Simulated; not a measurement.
All by the program, LDA, independent particles, without spin-orbit coupling, without spin polarisation; meshes and broadenings differ.

Order these by electronic dielectric constant ε∞ (mean of the axes), highest first.
A. Ba2ZnP2 (Ibam), 28.3 Å³ an atom
B. TiO2 (Imma), 10.7 Å³ an atom
C. ZnO (P6_3mc), 11.9 Å³ an atom
D. KZnF3 (Pm-3m), 13.3 Å³ an atom

A (11.97), B (8.35), C (5.43), D (2.55).

For reference: ZnO, least direct gap 0.74 eV, ε∞ = 5.43 along the first axis, strongest peak along the first axis at 10.02 eV; TiO2, least direct gap 1.76 eV, ε∞ = 9.38 along the first axis, strongest peak along the first axis at 3.59 eV; KZnF3, least direct gap 5.42 eV, ε∞ = 2.55 along the first axis, strongest peak along the first axis at 12.95 eV; Ba2ZnP2, least direct gap 0.67 eV, ε∞ = 11.14 along the first axis, strongest peak along the first axis at 3.92 eV.

Measured cost of this study's runs, whether or not they are used above (cutoff 420 eV), on shared hosts:

| run | level | formula | atoms | k-mesh | dense mesh | hardware | wall time |
| --- | --- | --- | --- | --- | --- | --- | --- |
| SCF and bands | PBE | ZnO | 4 | 8×8×5 | – | 4 threads of Arm Neoverse V1 | 5.2 s |
| SCF and optical response | LDA | ZnO | 4 | 8×8×5 | 9×9×5 | 4 threads of Arm Neoverse V1 | 44 s |
| SCF and bands | PBE | TiO2 | 12 | 5×5×5 | – | 4 threads of Arm Neoverse V1 | 8.5 s |
| SCF and optical response | LDA | TiO2 | 12 | 5×5×5 | 6×6×6 | 4 threads of Arm Neoverse V1 | 2.3 min |
| SCF and bands | PBE | KZnF3 | 5 | 6×6×6 | – | 4 threads of Arm Neoverse V1 | 2.2 s |
| SCF and optical response | LDA | KZnF3 | 5 | 6×6×6 | 6×6×6 | 4 threads of Arm Neoverse V1 | 12 s |
| SCF and bands | PBE | Ba2ZnP2 | 10 | 5×5×5 | – | 4 threads of Intel Xeon 6975P-C (Granite Rapids) | 7.2 s |
| SCF and optical response | LDA | Ba2ZnP2 | 10 | 5×5×5 | 6×6×6 | 4 threads of Intel Xeon 6975P-C (Granite Rapids) | 5 min |
